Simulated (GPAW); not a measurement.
Two runs on AlAs (F-43m).

```xyz
2
Lattice="0.0000 2.8304 2.8304 2.8304 0.0000 2.8304 2.8304 2.8304 0.0000" Properties=species:S:1:pos:R:3 pbc="T T T"
Al    0.0000    0.0000    0.0000
As    1.4152    1.4152    1.4152
```

The cell and positions come from the Crystallography Open Database and are kept as given unless a step says otherwise.

The first (GPAW, G0W0 on PBE, PAW, 6×6×6 mesh, 238 bands, screening to 175 eV, Godby-Needs plasmon pole) moved the gap on the mesh from 1.43 eV to 2.04 eV.

Q: What gap does the second give (GPAW, G0W0 with rALDA vertex on PBE, PAW, 6×6×6 mesh, 110 bands, screening to 105 eV, Godby-Needs plasmon pole)?

2.07 eV, that is +0.03 eV from the first. 

These stock PAW sets were not made for GW; the filled d or f shell of As lies in the frozen core, which bears on start and correction.

In the G0W0 with rALDA vertex run levels were corrected at 2 k points alone, so a gap called «on the mesh» is the least over those, and an edge elsewhere would be missed.

Measured cost of this study's runs, whether or not they are used above (GPAW, PBE, AlAs, 2 atoms, k-mesh 6×6×6, cutoff 450 eV), all on 8 MPI ranks of Intel Xeon 6975P-C (Granite Rapids), shared host:

| run | bands | screening cutoff | frequencies | wall time |
| --- | --- | --- | --- | --- |
| states at fixed density | 248 | – | – | 4.5 s |
| GW | 238 | 175 eV | plasmon pole | 12 min |
| GW | 110 | 105 eV | plasmon pole | 99 s |

Each time is that of one step. Some steps read the files of earlier runs, which need not all be listed here.

[Paths, hosts, dates, memory and timing lines, banners, echoed tables and standing remarks are left out of the program output.]

[Logs are printed without paths, hosts, clocks, repeated set-up lines and the standing remarks that a program may print on its own settings, such as how far it seeks lower states.]

[Runs of the session that timed out or met a known fault of the program may be left out.]

[Hosts, paths, dates, database ids (printed as entryN), source tags and the programs' standing remarks are cut or masked in the printed files.]
